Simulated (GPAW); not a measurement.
## Li K-edge XANES of SrLi2Ta2O7 (I4/mmm)

What does one-electron theory with a core hole give for the Li K edge of SrLi2Ta2O7 (I4/mmm)?

Main program and level: GPAW 26.7.0; X-ray absorption from dipole matrix elements to empty bands, plane-wave PAW LDA, without spin-orbit coupling.

Report form: the programs' logs are mostly left out.

**1. The starting structure**

Symmetry: I4/mmm, No. 139, tetragonal system. Conventional cell: a = 3.950 Å, b = 3.950 Å, c = 18.200 Å, α = 90.00°, β = 90.00°, γ = 90.00°. Nearest to Ta lie 6 O at 1.89 to 2.09 Å. Nearest to Sr lie 12 O at 2.70 to 2.79 Å. O has 2 Ta at 2.09 Å and 4 Sr at 2.79 Å nearest. Nearest to O lie 2 Ta at 1.99 Å and 2 Sr at 2.70 Å and 1 Li at 2.70 Å. O has 1 Ta at 1.89 Å and 4 Li at 2.06 Å nearest. Nearest to Li lie 4 O at 2.06 Å. Farther neighbours and most contacts between anions are not listed.

Coordinates:

```cif
data_structure
_symmetry_space_group_name_H-M 'I4/mmm'
_symmetry_Int_Tables_number 139
_cell_length_a 3.9499
_cell_length_b 3.9499
_cell_length_c 18.2000
_cell_angle_alpha 90.000
_cell_angle_beta 90.000
_cell_angle_gamma 90.000
_cell_volume 283.95
loop_
_atom_site_label
_atom_site_type_symbol
_atom_site_symmetry_multiplicity
_atom_site_Wyckoff_symbol
_atom_site_fract_x
_atom_site_fract_y
_atom_site_fract_z
_atom_site_occupancy
Ta1 Ta 4 e 0.50000 0.50000 0.11468 1
Sr1 Sr 2 a 0.00000 0.00000 0.00000 1
O1 O 2 b 0.50000 0.50000 0.00000 1
O2 O 8 g 0.00000 0.50000 0.39860 1
O3 O 4 e 0.50000 0.50000 0.21830 1
Li1 Li 4 d 0.50000 0.00000 0.25000 1
```

**2. The field without a hole**

The ground state comes first: it tells whether the system has a gap, which decides how the excited electron is treated.

The input, scf.py:

```python
import numpy as np
from ase import Atoms
from ase.parallel import parprint, paropen
from gpaw import GPAW, PW, FermiDirac, Mixer, MixerDif, setup_paths
from gpaw.test import gen
setup_paths.insert(0, '.')
gen('Li', name='nch1s', xcname='LDA', corehole=(1, 0, 0), write_xml=True)
from gpaw.mpi import world
world.barrier()

atoms = Atoms('Ta2SrO7Li2',
    cell=[[-1.97495, 1.97495, 9.1],
     [1.97495, -1.97495, 9.1],
     [1.97495, 1.97495, -9.1]],
    scaled_positions=[[0.61468, 0.61468, 0],
     [0.38532, 0.38532, 0],
     [0, 0, 0],
     [0.5, 0.5, 0],
     [0.8986, 0.3986, 0.5],
     [0.3986, 0.8986, 0.5],
     [0.1014, 0.6014, 0.5],
     [0.6014, 0.1014, 0.5],
     [0.7183, 0.7183, 0],
     [0.2817, 0.2817, 0],
     [0.25, 0.75, 0.5],
     [0.75, 0.25, 0.5]],
    pbc=True)
atoms.calc = calc = GPAW(legacy_gpaw=True, mode=PW(500), xc='LDA', setups={10: 'nch1s'},
    kpts={'size': (7, 7, 7), 'gamma': True}, occupations=FermiDirac(0.05),
    charge=0, mixer=Mixer(0.1, 5, 50), maxiter=150,
    convergence={'density': 0.0001}, txt='scf.txt')
energy = atoms.get_potential_energy() + calc.get_reference_energy()
ef = calc.get_fermi_level()
out = dict(energy=energy, fermi=ef, forces=atoms.get_forces().tolist())
parprint(f'all-electron energy {energy:.4f} eV, Fermi level {ef:.4f} eV')
ev = np.array([[calc.get_eigenvalues(k, s) for k in range(len(calc.get_ibz_k_points()))] for s in range(calc.get_number_of_spins())])
out['homo'], out['lumo'], out['counts'] = ev[ev < ef].max(), ev[ev > ef].min(), sorted(set((ev < ef).sum((0, 2)).tolist()))
out['filled'] = (ev[:, 0] < ef).sum(1).tolist()
import json
with paropen('out.json', 'w') as f:
    json.dump(out, f)
```

On the command line:

```console
> OMP_NUM_THREADS=1 mpirun -n 4 gpaw python scf.py
```

Wall time 3.1 min (4 MPI ranks of Arm Neoverse V2, shared host); peak memory 0.47 GiB; 12 min of CPU time.

The mesh shows a gap of 2.00 eV, so the hole is first treated in a charged cell, without the excited electron.

**3. Supercell without a hole, the energy reference**

The photon energy needs a difference of total energies, so the cell and mesh of the coming hole run are first run without a hole.

The input, scf.py:

```python
import numpy as np
from ase import Atoms
from ase.parallel import parprint, paropen
from gpaw import GPAW, PW, FermiDirac, Mixer, MixerDif, setup_paths
from gpaw.test import gen
setup_paths.insert(0, '.')
gen('Li', name='nch1s', xcname='LDA', corehole=(1, 0, 0), write_xml=True)
from gpaw.mpi import world
world.barrier()

atoms = Atoms('Ta4Sr2O14Li4',
    cell=[[3.9499, -3.9499, 0],
     [3.9499, 3.9499, 0],
     [-1.97495, 1.97495, 9.1]],
    scaled_positions=[[0.61468, 0, 0.22936],
     [0.11468, 0.5, 0.22936],
     [0.38532, 0, 0.77064],
     [0.88532, 0.5, 0.77064],
     [0, 0, 0],
     [0.5, 0.5, 0],
     [0.5, 0, 0],
     [0, 0.5, 0],
     [0.1486, 0.25, 0.7972],
     [0.6486, 0.75, 0.7972],
     [0.6486, 0.25, 0.7972],
     [0.1486, 0.75, 0.7972],
     [0.3514, 0.25, 0.2028],
     [0.8514, 0.75, 0.2028],
     [0.8514, 0.25, 0.2028],
     [0.3514, 0.75, 0.2028],
     [0.7183, 0, 0.4366],
     [0.2183, 0.5, 0.4366],
     [0.2817, 0, 0.5634],
     [0.7817, 0.5, 0.5634],
     [0.5, 0.25, 0.5],
     [0, 0.75, 0.5],
     [0, 0.25, 0.5],
     [0.5, 0.75, 0.5]],
    pbc=True)
atoms.calc = calc = GPAW(legacy_gpaw=True, mode=PW(500), xc='LDA', setups={20: 'nch1s'},
    kpts={'size': (3, 3, 3), 'gamma': True}, occupations=FermiDirac(0.02),
    charge=0, mixer=Mixer(0.1, 5, 50), maxiter=150,
    convergence={'density': 0.0001}, txt='scf.txt')
energy = atoms.get_potential_energy() + calc.get_reference_energy()
ef = calc.get_fermi_level()
out = dict(energy=energy, fermi=ef, forces=atoms.get_forces().tolist())
parprint(f'all-electron energy {energy:.4f} eV, Fermi level {ef:.4f} eV')
ev = np.array([[calc.get_eigenvalues(k, s) for k in range(len(calc.get_ibz_k_points()))] for s in range(calc.get_number_of_spins())])
out['homo'], out['lumo'], out['counts'] = ev[ev < ef].max(), ev[ev > ef].min(), sorted(set((ev < ef).sum((0, 2)).tolist()))
out['filled'] = (ev[:, 0] < ef).sum(1).tolist()
import json
with paropen('out.json', 'w') as f:
    json.dump(out, f)
```

It took 69 s on 4 MPI ranks; peak memory 0.32 GiB.

Reference energy: -1897874.598 eV with the cores included.

**4. Spectrum with FCH, Li atom 11**

The holes are 5.6 Å apart. In GPAW the data set carries the hole's charge, so charge=0 means a charged cell and charge=-1 a neutral one. The excited electron is left out and a uniform background balances the charge. After the field has converged, empty bands are computed with the density fixed and the dipole matrix elements are summed.

The absorber has 4 O at 2.06 Å (4-fold, site symmetry -4m2).

The input, xas.py:

```python
import numpy as np
from ase import Atoms
from ase.parallel import parprint, paropen
from gpaw import GPAW, PW, FermiDirac, Mixer, MixerDif, setup_paths
from gpaw.test import gen
setup_paths.insert(0, '.')
gen('Li', name='fch1s', xcname='LDA', corehole=(1, 0, 1), write_xml=True)
from gpaw.mpi import world
world.barrier()

atoms = Atoms('Ta4Sr2O14Li4',
    cell=[[3.9499, -3.9499, 0],
     [3.9499, 3.9499, 0],
     [-1.97495, 1.97495, 9.1]],
    scaled_positions=[[0.61468, 0, 0.22936],
     [0.11468, 0.5, 0.22936],
     [0.38532, 0, 0.77064],
     [0.88532, 0.5, 0.77064],
     [0, 0, 0],
     [0.5, 0.5, 0],
     [0.5, 0, 0],
     [0, 0.5, 0],
     [0.1486, 0.25, 0.7972],
     [0.6486, 0.75, 0.7972],
     [0.6486, 0.25, 0.7972],
     [0.1486, 0.75, 0.7972],
     [0.3514, 0.25, 0.2028],
     [0.8514, 0.75, 0.2028],
     [0.8514, 0.25, 0.2028],
     [0.3514, 0.75, 0.2028],
     [0.7183, 0, 0.4366],
     [0.2183, 0.5, 0.4366],
     [0.2817, 0, 0.5634],
     [0.7817, 0.5, 0.5634],
     [0.5, 0.25, 0.5],
     [0, 0.75, 0.5],
     [0, 0.25, 0.5],
     [0.5, 0.75, 0.5]],
    pbc=True)
atoms.calc = calc = GPAW(legacy_gpaw=True, mode=PW(500), xc='LDA', setups={20: 'fch1s'},
    kpts={'size': (3, 3, 3), 'gamma': True}, occupations=FermiDirac(0.02),
    charge=0, mixer=Mixer(0.1, 5, 50), maxiter=150,
    convergence={'density': 0.0001}, txt='scf.txt')
energy = atoms.get_potential_energy() + calc.get_reference_energy()
ef = calc.get_fermi_level()
out = dict(energy=energy, fermi=ef, forces=atoms.get_forces().tolist())
parprint(f'all-electron energy {energy:.4f} eV, Fermi level {ef:.4f} eV')
ev = np.array([[calc.get_eigenvalues(k, s) for k in range(len(calc.get_ibz_k_points()))] for s in range(calc.get_number_of_spins())])
out['homo'], out['lumo'], out['counts'] = ev[ev < ef].max(), ev[ev > ef].min(), sorted(set((ev < ef).sum((0, 2)).tolist()))
out['filled'] = (ev[:, 0] < ef).sum(1).tolist()

from ase.units import Ha
from gpaw.xas import dipole_matrix_elements
nb = int(calc.get_number_of_electrons() / 2) + 191
top, nb = nb, nb + 8 + nb // 12
nscf = calc.fixed_density(kpts={'size': (3, 3, 3), 'gamma': True}, nbands=nb,
    convergence={'bands': top, 'eigenstates': 1e-5}, maxiter=60, txt='nscf.txt')
cell = atoms.cell.array
ops = [cell.T @ U.T @ np.linalg.inv(cell.T) for U in nscf.wfs.kd.symmetry.op_scc]
filled = [80]  # bands filled in the ground state, by spin
E = np.arange(-6, 34, 0.1)
fwhm = np.interp(E, [4, 25], [0.9, 3.5])
Y, X, zero, highest = 0, 0, 1e9, 1e9
for spin in range(nscf.get_number_of_spins()):
    wfs = nscf.wfs
    A = dipole_matrix_elements(wfs.setups[20])
    eps = np.zeros((wfs.kd.nibzkpts, nb))
    d = np.zeros((3, A.shape[1], wfs.kd.nibzkpts, nb), complex)
    for kpt in wfs.kpt_u:
        if kpt.s == spin and 20 in kpt.P_ani:
            eps[kpt.k] = kpt.eps_n * Ha
            d[:, :, kpt.k] = (kpt.weight * wfs.nspins / 2) ** 0.5 * np.inner(A, kpt.P_ani[20])
    world.sum(eps)
    world.sum(d)
    T = np.einsum('amkn,bmkn->abkn', d, d.conj()).real
    T = sum(np.einsum('ai,ijkn,bj->abkn', R, T, R) for R in ops) / len(ops)
    empty = np.ones_like(eps, bool) & (np.arange(nb) >= filled[spin])
    zero, highest = min(zero, eps[empty].min()), min(highest, eps[:, top - 1].min())
    lines = [(eps, T, empty)] if spin == 0 else lines + [(eps, T, empty)]
for eps, T, empty in lines:
    f = np.einsum('aakn->akn', T).reshape(3, -1)
    x = eps.ravel() - zero
    w = np.interp(x, E, fwhm) / 2.35482
    g = np.exp(-0.5 * ((E[:, None] - x) / w) ** 2) / (w * (2 * np.pi) ** 0.5)
    Y = Y + (f * empty.ravel()) @ g.T
    X = X + (f * ~empty.ravel()) @ g.T
out.update(E=E.round(2).tolist(), xas=Y.tolist(), xes=X.tolist(), zero=zero, valid=highest - zero, nk=len(eps), nb=nb)
for i in range(0, len(E), 10):
    parprint(f'{E[i]:7.2f}', *(f'{v:10.3e}' for v in Y[:, i]))
import json
with paropen('out.json', 'w') as f:
    json.dump(out, f)
```

On the command line:

```console
> OMP_NUM_THREADS=1 mpirun -n 4 gpaw python xas.py
```

It took 4.2 min on 4 MPI ranks; peak memory 0.5 GiB; 17 min of CPU time.

The Li K spectrum, Li atom 11, full core hole (charged cell) (energy from the lowest empty level; intensity scaled to a mean of 1 over the first 20 eV; polarised curves are means over the symmetry-equivalent atoms):

| E (eV) | isotropic | ε ⊥ c | ε ∥ c |
| --- | --- | --- | --- |
| -2.0 | 0.00 | 0.00 | 0.00 |
| -1.0 | 0.00 | 0.00 | 0.00 |
| 0.0 | 0.00 | 0.00 | 0.00 |
| 1.0 | 0.06 | 0.09 | 0.01 |
| 2.0 | 0.30 | 0.38 | 0.15 |
| 3.0 | 1.78 | 0.22 | 4.90 |
| 4.0 | 1.50 | 0.68 | 3.12 |
| 5.0 | 2.68 | 3.26 | 1.50 |
| 6.0 | 1.42 | 1.53 | 1.19 |
| 7.0 | 1.93 | 2.26 | 1.27 |
| 8.0 | 2.08 | 2.81 | 0.62 |
| 9.0 | 1.28 | 1.71 | 0.41 |
| 10.0 | 0.74 | 0.86 | 0.49 |
| 11.0 | 1.27 | 1.60 | 0.61 |
| 12.0 | 1.22 | 1.52 | 0.63 |
| 13.0 | 0.73 | 0.81 | 0.57 |
| 14.0 | 0.48 | 0.45 | 0.55 |
| 15.0 | 0.37 | 0.31 | 0.50 |
| 16.0 | 0.37 | 0.33 | 0.44 |
| 17.0 | 0.42 | 0.40 | 0.46 |
| 18.0 | 0.47 | 0.40 | 0.61 |
| 19.0 | 0.49 | 0.37 | 0.74 |
| 20.0 | 0.48 | 0.35 | 0.76 |
| 21.0 | 0.50 | 0.35 | 0.80 |
| 22.0 | 0.54 | 0.37 | 0.90 |
| 23.0 | 0.58 | 0.37 | 0.99 |
| 24.0 | 0.56 | 0.34 | 0.99 |
| 25.0 | 0.49 | 0.31 | 0.84 |
| 26.0 | 0.40 | 0.30 | 0.59 |
| 27.0 | 0.33 | 0.31 | 0.38 |
| 28.0 | 0.30 | 0.33 | 0.26 |
| 29.0 | 0.30 | 0.35 | 0.21 |
| 30.0 | 0.32 | 0.38 | 0.21 |
| 31.0 | 0.34 | 0.41 | 0.21 |
| 32.0 | 0.35 | 0.42 | 0.21 |

Main maxima below 24 eV (height): 3.4 eV (2.55), 5.2 eV (2.79), 8.0 eV (2.08), 11.4 eV (1.37) and 23.2 eV (0.58). A K edge sees empty p states on the absorber.

The hole costs E(hole) − E(ground) = 50.30 eV, and the lowest empty level of the hole cell on the spectrum's mesh lies at 6.79 eV, which puts the zero at 57.09 eV. One term is added: -3.34 eV, since the hole is spin-paired here and a spin-polarised one costs that much less in the free atom (computed apart). The photon energy is then 53.75 eV. The tabulated edge of the element is 54.7 eV. The functional and the charged cell's background leave an error in such absolute values: in the free atom LDA prices this hole 1.0 eV below PBE (computed apart), and PBE is itself good to a few eV.

**5. Cell without a hole, the energy reference**

The cell and mesh change for the next run, so it gets a reference energy of its own.

The input, scf.py:

```python
import numpy as np
from ase import Atoms
from ase.parallel import parprint, paropen
from gpaw import GPAW, PW, FermiDirac, Mixer, MixerDif, setup_paths
from gpaw.test import gen
setup_paths.insert(0, '.')
gen('Li', name='nch1s', xcname='LDA', corehole=(1, 0, 0), write_xml=True)
from gpaw.mpi import world
world.barrier()

atoms = Atoms('Ta2SrO7Li2',
    cell=[[0, -3.9499, 0],
     [-3.9499, 0, 0],
     [1.97495, -1.97495, -9.1]],
    scaled_positions=[[0.61468, 0.38532, 0.77064],
     [0.38532, 0.61468, 0.22936],
     [0, 0, 0],
     [0.5, 0.5, 0],
     [0.8986, 0.6014, 0.2028],
     [0.3986, 0.1014, 0.2028],
     [0.1014, 0.3986, 0.7972],
     [0.6014, 0.8986, 0.7972],
     [0.7183, 0.2817, 0.5634],
     [0.2817, 0.7183, 0.4366],
     [0.25, 0.25, 0.5],
     [0.75, 0.75, 0.5]],
    pbc=True)
atoms.calc = calc = GPAW(legacy_gpaw=True, mode=PW(500), xc='LDA', setups={10: 'nch1s'},
    kpts={'size': (4, 4, 4), 'gamma': True}, occupations=FermiDirac(0.02),
    charge=0, mixer=Mixer(0.1, 5, 50), maxiter=150,
    convergence={'density': 0.0001}, txt='scf.txt')
energy = atoms.get_potential_energy() + calc.get_reference_energy()
ef = calc.get_fermi_level()
out = dict(energy=energy, fermi=ef, forces=atoms.get_forces().tolist())
parprint(f'all-electron energy {energy:.4f} eV, Fermi level {ef:.4f} eV')
ev = np.array([[calc.get_eigenvalues(k, s) for k in range(len(calc.get_ibz_k_points()))] for s in range(calc.get_number_of_spins())])
out['homo'], out['lumo'], out['counts'] = ev[ev < ef].max(), ev[ev > ef].min(), sorted(set((ev < ef).sum((0, 2)).tolist()))
out['filled'] = (ev[:, 0] < ef).sum(1).tolist()
import json
with paropen('out.json', 'w') as f:
    json.dump(out, f)
```

On the command line:

```console
> OMP_NUM_THREADS=1 mpirun -n 4 gpaw python scf.py
```

Run time: 76 s. Hardware: 4 MPI ranks; peak memory 0.43 GiB; 5 min of CPU time.

**6. Spectrum with FCH, Li atom 11**

A smaller cell brings the holes closer; here they are 4.0 Å apart.

Changed against the first core-hole run: supercell atoms from 24 to 12; the field's mesh follows (3×3×3 to 4×4×4).

The input, xas.py:

```python
import numpy as np
from ase import Atoms
from ase.parallel import parprint, paropen
from gpaw import GPAW, PW, FermiDirac, Mixer, MixerDif, setup_paths
from gpaw.test import gen
setup_paths.insert(0, '.')
gen('Li', name='fch1s', xcname='LDA', corehole=(1, 0, 1), write_xml=True)
from gpaw.mpi import world
world.barrier()

atoms = Atoms('Ta2SrO7Li2',
    cell=[[0, -3.9499, 0],
     [-3.9499, 0, 0],
     [1.97495, -1.97495, -9.1]],
    scaled_positions=[[0.61468, 0.38532, 0.77064],
     [0.38532, 0.61468, 0.22936],
     [0, 0, 0],
     [0.5, 0.5, 0],
     [0.8986, 0.6014, 0.2028],
     [0.3986, 0.1014, 0.2028],
     [0.1014, 0.3986, 0.7972],
     [0.6014, 0.8986, 0.7972],
     [0.7183, 0.2817, 0.5634],
     [0.2817, 0.7183, 0.4366],
     [0.25, 0.25, 0.5],
     [0.75, 0.75, 0.5]],
    pbc=True)
atoms.calc = calc = GPAW(legacy_gpaw=True, mode=PW(500), xc='LDA', setups={10: 'fch1s'},
    kpts={'size': (4, 4, 4), 'gamma': True}, occupations=FermiDirac(0.02),
    charge=0, mixer=Mixer(0.1, 5, 50), maxiter=150,
    convergence={'density': 0.0001}, txt='scf.txt')
energy = atoms.get_potential_energy() + calc.get_reference_energy()
ef = calc.get_fermi_level()
out = dict(energy=energy, fermi=ef, forces=atoms.get_forces().tolist())
parprint(f'all-electron energy {energy:.4f} eV, Fermi level {ef:.4f} eV')
ev = np.array([[calc.get_eigenvalues(k, s) for k in range(len(calc.get_ibz_k_points()))] for s in range(calc.get_number_of_spins())])
out['homo'], out['lumo'], out['counts'] = ev[ev < ef].max(), ev[ev > ef].min(), sorted(set((ev < ef).sum((0, 2)).tolist()))
out['filled'] = (ev[:, 0] < ef).sum(1).tolist()

from ase.units import Ha
from gpaw.xas import dipole_matrix_elements
nb = int(calc.get_number_of_electrons() / 2) + 97
top, nb = nb, nb + 8 + nb // 12
nscf = calc.fixed_density(kpts={'size': (4, 4, 4), 'gamma': True}, nbands=nb,
    convergence={'bands': top, 'eigenstates': 1e-5}, maxiter=60, txt='nscf.txt')
cell = atoms.cell.array
ops = [cell.T @ U.T @ np.linalg.inv(cell.T) for U in nscf.wfs.kd.symmetry.op_scc]
filled = [40]  # bands filled in the ground state, by spin
E = np.arange(-6, 34, 0.1)
fwhm = np.interp(E, [4, 25], [0.9, 3.5])
Y, X, zero, highest = 0, 0, 1e9, 1e9
for spin in range(nscf.get_number_of_spins()):
    wfs = nscf.wfs
    A = dipole_matrix_elements(wfs.setups[10])
    eps = np.zeros((wfs.kd.nibzkpts, nb))
    d = np.zeros((3, A.shape[1], wfs.kd.nibzkpts, nb), complex)
    for kpt in wfs.kpt_u:
        if kpt.s == spin and 10 in kpt.P_ani:
            eps[kpt.k] = kpt.eps_n * Ha
            d[:, :, kpt.k] = (kpt.weight * wfs.nspins / 2) ** 0.5 * np.inner(A, kpt.P_ani[10])
    world.sum(eps)
    world.sum(d)
    T = np.einsum('amkn,bmkn->abkn', d, d.conj()).real
    T = sum(np.einsum('ai,ijkn,bj->abkn', R, T, R) for R in ops) / len(ops)
    empty = np.ones_like(eps, bool) & (np.arange(nb) >= filled[spin])
    zero, highest = min(zero, eps[empty].min()), min(highest, eps[:, top - 1].min())
    lines = [(eps, T, empty)] if spin == 0 else lines + [(eps, T, empty)]
for eps, T, empty in lines:
    f = np.einsum('aakn->akn', T).reshape(3, -1)
    x = eps.ravel() - zero
    w = np.interp(x, E, fwhm) / 2.35482
    g = np.exp(-0.5 * ((E[:, None] - x) / w) ** 2) / (w * (2 * np.pi) ** 0.5)
    Y = Y + (f * empty.ravel()) @ g.T
    X = X + (f * ~empty.ravel()) @ g.T
out.update(E=E.round(2).tolist(), xas=Y.tolist(), xes=X.tolist(), zero=zero, valid=highest - zero, nk=len(eps), nb=nb)
for i in range(0, len(E), 10):
    parprint(f'{E[i]:7.2f}', *(f'{v:10.3e}' for v in Y[:, i]))
import json
with paropen('out.json', 'w') as f:
    json.dump(out, f)
```

On the command line:

```console
> OMP_NUM_THREADS=1 mpirun -n 4 gpaw python xas.py
```

It took 3.3 min on 4 MPI ranks; peak memory 0.58 GiB.

These settings depart from the first run's and aren't meant as converged.

Against the first run the r.m.s. difference is 46 %. A shift of -0.8 eV leaves 28 %. Another feature, at 6.7 eV (2.99), becomes the highest below 16 eV; the one at 5.2 eV (2.79) is now at 4.2 eV (2.00).

```csv
E (eV),first run,this run
-2.0,0.00,0.00
-0.5,0.00,0.00
1.0,0.06,0.09
2.5,0.68,2.02
4.0,1.50,1.93
5.5,2.36,1.10
7.0,1.93,2.75
8.5,1.88,1.13
10.0,0.74,1.20
11.5,1.37,0.81
13.0,0.73,0.53
14.5,0.41,0.56
16.0,0.37,0.45
17.5,0.44,0.39
19.0,0.49,0.42
20.5,0.49,0.50
22.0,0.54,0.57
23.5,0.57,0.54
25.0,0.49,0.44
26.5,0.36,0.35
28.0,0.30,0.32
29.5,0.31,0.32
31.0,0.34,0.33
```

**7. Results**

```
absorber and edge                               : Li K, atom 11 of the ground-state input (counted from 1)
surroundings                                    : 4 O at 2.06 Å (4-fold, site symmetry -4m2)
highest intensity below 16 eV                   : 5.2 eV above the zero, height 2.79
photon energy of the zero, with the added terms : 53.7 eV (raw 57.1 eV; LDA puts this hole about 1 eV below PBE, itself good to a few eV)
```

**Reading.** The Li K edge of atom 11, with 4 O at 2.06 Å (4-fold, site symmetry -4m2), has its highest intensity of the first 16 eV at 5.2 eV above the zero, near 59 eV in photon energy (LDA puts this hole about 1 eV below PBE, itself good to a few eV), 2.8 times the mean level of the first 20 eV (Gaussian full width 0.9 eV up to 4 eV, rising linearly to 3.5 eV at 25 eV). A cell with holes 4.0 Å apart changes the curve by 46 % r.m.s. (28 % after the best shift). At the Li K edge of atom 11 polarisation matters most near 3.4 eV, where the curves differ by 7.1 on this scale. The holes are only 5.6 Å apart, so the shape is probably not converged with cell size; no larger cell was run here. The mesh is coarse (0.39 Å⁻¹ between points), so small maxima may be mesh ripples. Lifetime broadening is put in by hand, and intensities beyond about 20 eV depend on it and on the partial waves; weight that the partial waves miss at high energy is lost. The structure is a published determination, not relaxed.

[Logs are printed without paths, hosts, clocks, repeated set-up lines and the standing remarks that a program may print on its own settings, such as how far it seeks lower states.]

[Hosts, paths, dates, database ids (printed as entryN), source tags and the programs' standing remarks are cut or masked in the printed files.]

[Lists of maxima count a maximum above −3 eV only where it reaches 4 % of the highest in the window and stands out from its surroundings by 2 % of it (1.5 % where it reaches 55 %); shoulders and weaker maxima are passed over, and of the rest the first, up to two pre-edge ones and the few strongest are named.]
